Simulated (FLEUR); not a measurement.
**Li2MnO2: from one collinear state to anisotropy**

Wanted: anisotropy for Li2MnO2, with the cost of each step.

Method: PBE; all-electron FLAPW, Dirac cores, scalar-relativistic bands, in FLEUR MaX-R8.1.

Report form: the programs' logs are mostly left out.

## 1. The structure

The structure is trigonal, space group P-3m1 (No. 164). The conventional cell has a = 3.195 Å, b = 3.195 Å, c = 5.303 Å, α = 90.00°, β = 90.00°, γ = 120.00°. Nearest to Li lie 4 O at 1.91 to 1.99 Å. Nearest to Mn lie 6 O at 2.27 Å. O has 4 Li at 1.91 to 1.99 Å and 3 Mn at 2.27 Å nearest. Farther neighbours and most contacts between anions are not listed.

As a file:

```cif
data_structure
_symmetry_space_group_name_H-M 'P 1'
_symmetry_Int_Tables_number 1
_cell_length_a 3.1950
_cell_length_b 3.1950
_cell_length_c 5.3030
_cell_angle_alpha 90.000
_cell_angle_beta 90.000
_cell_angle_gamma 120.000
_cell_volume 46.88
loop_
_atom_site_label
_atom_site_type_symbol
_atom_site_fract_x
_atom_site_fract_y
_atom_site_fract_z
_atom_site_occupancy
Li1 Li 0.66667 0.33333 0.39100 1
Li2 Li 0.33333 0.66667 0.60900 1
Mn3 Mn 0.00000 0.00000 0.00000 1
O4 O 0.33333 0.66667 0.24900 1
O5 O 0.66667 0.33333 0.75100 1
```

## 2. Reference state

The force theorems are single passes in this state's potential, so it has to be converged first.

No symmetry is used, so that later steps may turn the spins freely; k and −k are joined. inpgen writes inp.xml from crystal.txt; cutoffs, mixing, functional, smearing and local orbitals are then set in the file. The k list scf (kpts.xml, not shown) is a Γ-centred 6×6×6 mesh; where the ranks do not divide the number of points, some are split in two of half the weight.

inp.xml reads:

```
<?xml version="1.0" encoding="UTF-8" standalone="no"?>
<fleurInput fleurInputVersion="0.39">
   <comment>
      Li2MnO2
   </comment>
   <calculationSetup>
      <cutoffs Kmax="3.6" Gmax="10.8" GmaxXC="10.8" numbands="0"/>
      <scfLoop itmax="90" minDistance="0.00002" maxIterBroyd="15" imix="Anderson" alpha="0.05" precondParam="0.0" spinf="2.0" sdNocoIR="T"/>
      <coreElectrons ctail="F" frcor="F" kcrel="0" coretail_lmax="0"/>
      <xcFunctional name="pbe" relativisticCorrections="F"/>
      <magnetism jspins="2" l_noco="F" l_ss="F">
         <qss>0.0 0.0 0.0</qss>
         <mtNocoParams l_mperp="F" l_mtNocoPot="F" l_relaxSQA="F" mag_mixing_scheme="0" mix_RelaxWeightOffD="1.0" l_constrained="F" mix_constr="1.0"/>
         <sourceFreeMag l_sourceFree="F" l_scaleMag="F" mag_scale="1.0"/>
      </magnetism>
      <soc l_soc="F" theta="0.0" phi="0.0" spav="F"/>
      <expertModes spex="0" secvar="F"/>
      <geometryOptimization l_f="F" forcealpha="1.0" forcemix="BFGS" epsdisp="0.00001" epsforce="0.00001"/>
      <ldaU l_linMix="F" mixParam="0.05" spinf="1.0"/>
   </calculationSetup>
   <cell>
      <bzIntegration valenceElectrons="29.0" mode="hist" fermiSmearingEnergy="0.0055124">
         <kPointListSelection listName="scf"/>
         <xi:include xmlns:xi="http://www.w3.org/2001/XInclude" href="kpts.xml"> </xi:include>
      </bzIntegration>
      <xi:include xmlns:xi="http://www.w3.org/2001/XInclude" href="sym.xml"> </xi:include>
      <bulkLattice scale="1.0">
         <bravaisMatrix>
            <row-1>    6.0376749681158968     0.0000000000000000     0.0000000000000000</row-1>
            <row-2>   -3.0188374840484995     5.2287799021818779     0.0000000000000000</row-2>
            <row-3>    0.0000000000000000     0.0000000000000000    10.0212176387538001</row-3>
         </bravaisMatrix>
      </bulkLattice>
   </cell>
   <atomSpecies>
      <species name="Lithium (Li)" element="Li" atomicNumber="3">
         <mtSphere radius="1.76" gridPoints="583" logIncrement="0.017"/>
         <atomicCutoffs lmax="6" lnonsphr="4"/>
         <electronConfig flipSpins="F">
            <coreConfig>(1s1/2)</coreConfig>
            <valenceConfig>(2s1/2)</valenceConfig>
            <stateOccupation state="(2s1/2)" spinUp="0.500000" spinDown="0.500000"/>
         </electronConfig>
         <energyParameters s="2" p="2" d="3" f="4"/>
      </species>
      <species name="Manganese 4.501" element="Mn" atomicNumber="25">
         <mtSphere radius="2.42" gridPoints="801" logIncrement="0.015"/>
         <atomicCutoffs lmax="10" lnonsphr="8"/>
         <electronConfig flipSpins="F">
            <coreConfig>(1s1/2) (2s1/2) (2p1/2) (2p3/2)</coreConfig>
            <valenceConfig>(3s1/2) (3p1/2) (3p3/2) (4s1/2) (3d3/2) (3d5/2)</valenceConfig>
            <stateOccupation state="(3d3/2)" spinUp="1.7505" spinDown="0.2495"/>
            <stateOccupation state="(3d5/2)" spinUp="3.0" spinDown="0.0"/>
         </electronConfig>
         <energyParameters s="4" p="4" d="3" f="4"/>
         <lo type="SCLO" l="0" n="3" eDeriv="0"/>
         <lo type="SCLO" l="1" n="3" eDeriv="0"/>
      </species>
      <species name="Oxygen (O)" element="O" atomicNumber="8">
         <mtSphere radius="1.76" gridPoints="583" logIncrement="0.018"/>
         <atomicCutoffs lmax="6" lnonsphr="4"/>
         <electronConfig flipSpins="F">
            <coreConfig>(1s1/2)</coreConfig>
            <valenceConfig>(2s1/2) (2p1/2) (2p3/2)</valenceConfig>
            <stateOccupation state="(2p1/2)" spinUp="0.666667" spinDown="0.666667"/>
            <stateOccupation state="(2p3/2)" spinUp="1.333333" spinDown="1.333333"/>
         </electronConfig>
         <energyParameters s="2" p="2" d="3" f="4"/>
      </species>
   </atomSpecies>
   <atomGroups>
      <atomGroup species="Lithium (Li)">
         <relPos label="                   1">-1.000/3.000 1.000/3.000 .3910000000</relPos>
         <force calculate="T" relaxXYZ="TTT"/>
         <nocoParams  alpha="0.0" beta="0.0"/>
      </atomGroup>
      <atomGroup species="Lithium (Li)">
         <relPos label="                   2">1.000/3.000 -1.000/3.000 -.3910000000</relPos>
         <force calculate="T" relaxXYZ="TTT"/>
         <nocoParams  alpha="0.0" beta="0.0"/>
      </atomGroup>
      <atomGroup species="Manganese 4.501">
         <relPos label="                   3">.0000000000 .0000000000 .0000000000</relPos>
         <force calculate="T" relaxXYZ="TTT"/>
         <nocoParams  alpha="0.0" beta="0.0"/>
      </atomGroup>
      <atomGroup species="Oxygen (O)">
         <relPos label="                   4">1.000/3.000 -1.000/3.000 .2490000000</relPos>
         <force calculate="T" relaxXYZ="TTT"/>
         <nocoParams  alpha="0.0" beta="0.0"/>
      </atomGroup>
      <atomGroup species="Oxygen (O)">
         <relPos label="                   5">-1.000/3.000 1.000/3.000 -.2490000000</relPos>
         <force calculate="T" relaxXYZ="TTT"/>
         <nocoParams  alpha="0.0" beta="0.0"/>
      </atomGroup>
   </atomGroups>
   <output dos="F" band="F" slice="F">
      <bandDOS minEnergy="-.5*Htr" maxEnergy="0.5*Htr" sigma="0.015" storeEVData="T"/>
      <plotting iplot="0" polar="F">
         <plot TwoD="T" vec1="  1.0  0.0  0.0" vec2="  0.0  1.0  0.0" vec3="  0.0  0.0  1.0" zero="  0.0  0.0  0.0" file="plot"/>
      </plotting>
      <moessbauerParams electricFieldGradient="F" isomerShift="F" coreHyperfine="F" valenceHyperfine="F"/>
   </output>
</fleurInput>
```

crystal.txt reads:

```
Li2MnO2
&input film=F cartesian=F /
3.19500000001  0.00000000000  0.00000000000
-1.59750000000  2.76695116510  0.00000000000
0.00000000000  0.00000000000  5.30300000000
1.8897261246
1.0 1.0 1.0

5
3 0.66666666667  0.33333333333  0.39100000000
3 0.33333333333  0.66666666667  0.60900000000
25 0.00000000000  0.00000000000  0.00000000000 : 4.501
8 0.33333333333  0.66666666667  0.24900000000
8 0.66666666667  0.33333333333  0.75100000000

&kpt div1=6 div2=6 div3=6 gamma=T /
```

On the command line:

```bash
$ OMP_NUM_THREADS=1 inpgen -f crystal.txt -nosym -noco > inpgen.log  # inp.xml is then edited as shown
$ OMP_NUM_THREADS=1 mpirun -n 4 fleur_MPI > fleur.log
```

The job ended after 58 s (4 MPI ranks of Arm Neoverse V2, shared host; peak memory 0.8 GiB).

Spin moment in the muffin-tin sphere by atom:

```
atom  spin moment in the muffin-tin sphere (μB)
 Li1                                       0.01
 Li2                                       0.01
 Mn3                                       4.51
  O4                                       0.13
  O5                                       0.13
```

Read from the output:

```
free energy                                                       : -36037.2761 eV
program's band gap on this mesh (in a metal only a level spacing) : 1.258 eV
magnetization                                                     : 4.993 μB
final state                                                       : ferromagnetic
```

After 18 cycles the largest moment stands at 4.51 μB.

## 3. Anisotropy by the force theorem

Anisotropy is a small difference, so it is taken from sums over occupied states at a frozen potential, where most errors cancel.

One pass with spin–orbit coupling for each direction, from the saved density. Inversion lets half of the mesh serve, which the program's warning doesn't know. The k list mae (kpts.xml, not shown) is a Γ-centred 11×11×6 mesh.

inp.xml, as its differences from that of step 2:

```diff
@@ -6,4 +6,4 @@
    <calculationSetup>
-      <cutoffs Kmax="3.6" Gmax="10.8" GmaxXC="10.8" numbands="0"/>
-      <scfLoop itmax="90" minDistance="0.00002" maxIterBroyd="15" imix="Anderson" alpha="0.05" precondParam="0.0" spinf="2.0" sdNocoIR="T"/>
+      <cutoffs Kmax="3.6" Gmax="10.8" GmaxXC="10.8" numbands="149"/>
+      <scfLoop itmax="1" minDistance="0.00002" maxIterBroyd="15" imix="Anderson" alpha="0.05" precondParam="0.0" spinf="2.0" sdNocoIR="T"/>
       <coreElectrons ctail="F" frcor="F" kcrel="0" coretail_lmax="0"/>
@@ -15,3 +15,3 @@
       </magnetism>
-      <soc l_soc="F" theta="0.0" phi="0.0" spav="F"/>
+      <soc l_soc="T" theta="0.0" phi="0.0" spav="F"/>
       <expertModes spex="0" secvar="F"/>
@@ -22,3 +22,3 @@
       <bzIntegration valenceElectrons="29.0" mode="hist" fermiSmearingEnergy="0.0055124">
-         <kPointListSelection listName="scf"/>
+         <kPointListSelection listName="mae"/>
          <xi:include xmlns:xi="http://www.w3.org/2001/XInclude" href="kpts.xml"> </xi:include>
@@ -104,2 +104,5 @@
    </output>
+   <forceTheorem>
+      <MAE theta="0.0 1.5707963 1.5707963 0.7853982" phi="0.0 0.0 0.5235988 0.0"/>
+   </forceTheorem>
 </fleurInput>
```

On the command line:

```bash
$ OMP_NUM_THREADS=1 mpirun -n 4 fleur_MPI -warn_only > fleur.log
```

Run time: 2 min. Hardware: 4 MPI ranks; peak memory 1.5 GiB.

Anisotropy energies, by row:

```
                              axis       x    y       z  band energy less the first axis' (meV a cell)
                             [001]       0    0       1                                              0
                             [100]       1    0       0                                        0.01548
                             [210]   0.866  0.5       0                                        0.01548
45 degrees from [001] toward [100]  0.7071    0  0.7071                                       0.007755
```

Indices are those of the standard conventional cell; x, y, z give the same directions in the axes of the input.

## 4. Cone spirals

A narrow cone is a small rotation, for which the force theorem holds; spirals of any q fit in this cell.

All spins tilt by 20° and precess with wavevector q. The points are the irreducible ones of a 4×4×2 mesh. The k list spirals (kpts.xml, not shown) is a Γ-centred 8×8×4 mesh.

inp.xml, as its differences from that of step 3:

```diff
@@ -6,3 +6,3 @@
    <calculationSetup>
-      <cutoffs Kmax="3.6" Gmax="10.8" GmaxXC="10.8" numbands="149"/>
+      <cutoffs Kmax="3.6" Gmax="10.8" GmaxXC="10.8" numbands="0"/>
       <scfLoop itmax="1" minDistance="0.00002" maxIterBroyd="15" imix="Anderson" alpha="0.05" precondParam="0.0" spinf="2.0" sdNocoIR="T"/>
@@ -10,3 +10,3 @@
       <xcFunctional name="pbe" relativisticCorrections="F"/>
-      <magnetism jspins="2" l_noco="F" l_ss="F">
+      <magnetism jspins="2" l_noco="T" l_ss="T">
          <qss>0.0 0.0 0.0</qss>
@@ -15,3 +15,3 @@
       </magnetism>
-      <soc l_soc="T" theta="0.0" phi="0.0" spav="F"/>
+      <soc l_soc="F" theta="0.0" phi="0.0" spav="F"/>
       <expertModes spex="0" secvar="F"/>
@@ -22,3 +22,3 @@
       <bzIntegration valenceElectrons="29.0" mode="hist" fermiSmearingEnergy="0.0055124">
-         <kPointListSelection listName="mae"/>
+         <kPointListSelection listName="spirals"/>
          <xi:include xmlns:xi="http://www.w3.org/2001/XInclude" href="kpts.xml"> </xi:include>
@@ -74,3 +74,3 @@
          <force calculate="T" relaxXYZ="TTT"/>
-         <nocoParams  alpha="0.0" beta="0.0"/>
+         <nocoParams  alpha="0.0" beta="0.3490659"/>
       </atomGroup>
@@ -79,3 +79,3 @@
          <force calculate="T" relaxXYZ="TTT"/>
-         <nocoParams  alpha="0.0" beta="0.0"/>
+         <nocoParams  alpha="0.0" beta="0.3490659"/>
       </atomGroup>
@@ -84,3 +84,3 @@
          <force calculate="T" relaxXYZ="TTT"/>
-         <nocoParams  alpha="0.0" beta="0.0"/>
+         <nocoParams  alpha="0.0" beta="0.3490659"/>
       </atomGroup>
@@ -89,3 +89,3 @@
          <force calculate="T" relaxXYZ="TTT"/>
-         <nocoParams  alpha="0.0" beta="0.0"/>
+         <nocoParams  alpha="0.0" beta="0.3490659"/>
       </atomGroup>
@@ -94,3 +94,3 @@
          <force calculate="T" relaxXYZ="TTT"/>
-         <nocoParams  alpha="0.0" beta="0.0"/>
+         <nocoParams  alpha="0.0" beta="0.3490659"/>
       </atomGroup>
@@ -105,3 +105,12 @@
    <forceTheorem>
-      <MAE theta="0.0 1.5707963 1.5707963 0.7853982" phi="0.0 0.0 0.5235988 0.0"/>
+      <spinSpiralDispersion>
+         <q>0.00000000 0.00000000 0.00000000</q>
+         <q>0.00000000 0.00000000 0.50000000</q>
+         <q>0.00000000 0.25000000 0.00000000</q>
+         <q>0.00000000 0.25000000 0.50000000</q>
+         <q>0.00000000 0.50000000 0.00000000</q>
+         <q>0.00000000 0.50000000 0.50000000</q>
+         <q>0.25000000 0.25000000 0.00000000</q>
+         <q>0.25000000 0.25000000 0.50000000</q>
+      </spinSpiralDispersion>
    </forceTheorem>
```

Elapsed: 2 min, on 4 MPI ranks; peak memory 0.76 GiB.

Spiral energies, by row:

```
  q1    q2   q3  band energy less that at q = 0 (meV a cell)
   0     0    0                                            0
   0     0  0.5                                       0.6041
   0  0.25    0                                       -3.265
   0  0.25  0.5                                       -2.735
   0   0.5    0                                       -5.252
   0   0.5  0.5                                       -5.829
0.25  0.25    0                                        -5.72
0.25  0.25  0.5                                       -5.483
```

## 5. Summary of results

```yaml
reference_state_unstable_against_spirals: ferromagnetic
largest_sphere_moment: 4.51 μB
easy_direction_of_those_tried: not resolved
energy_along_100_less_001_force_theorem: 0.0155 meV a primitive cell
```

The lowest directions differ by less than these runs resolve; shape anisotropy is not included. It belongs to the typed state, which is not the lowest. The state was typed, and no other order was converged beside it, so it need not be the ground state. With a GGA the program warns that turned spins are meant for the LDA, so these energies are in some doubt. Core electrons leak out of the spheres (0.041 e), which costs some accuracy.

[Logs and program files are shortened in this print: banners, set-up blocks, solver, clock and traceback lines can be left out without a mark of their own.]

[Logs are printed without paths, hosts, clocks, repeated set-up lines and the standing remarks that a program may print on its own settings, such as how far it seeks lower states.]

[Hosts, paths, dates, database ids (printed as entryN), source tags and the programs' standing remarks are cut or masked in the printed files.]

[Where a cell is said to come from a database of computed structures, the database is the Materials Project.]
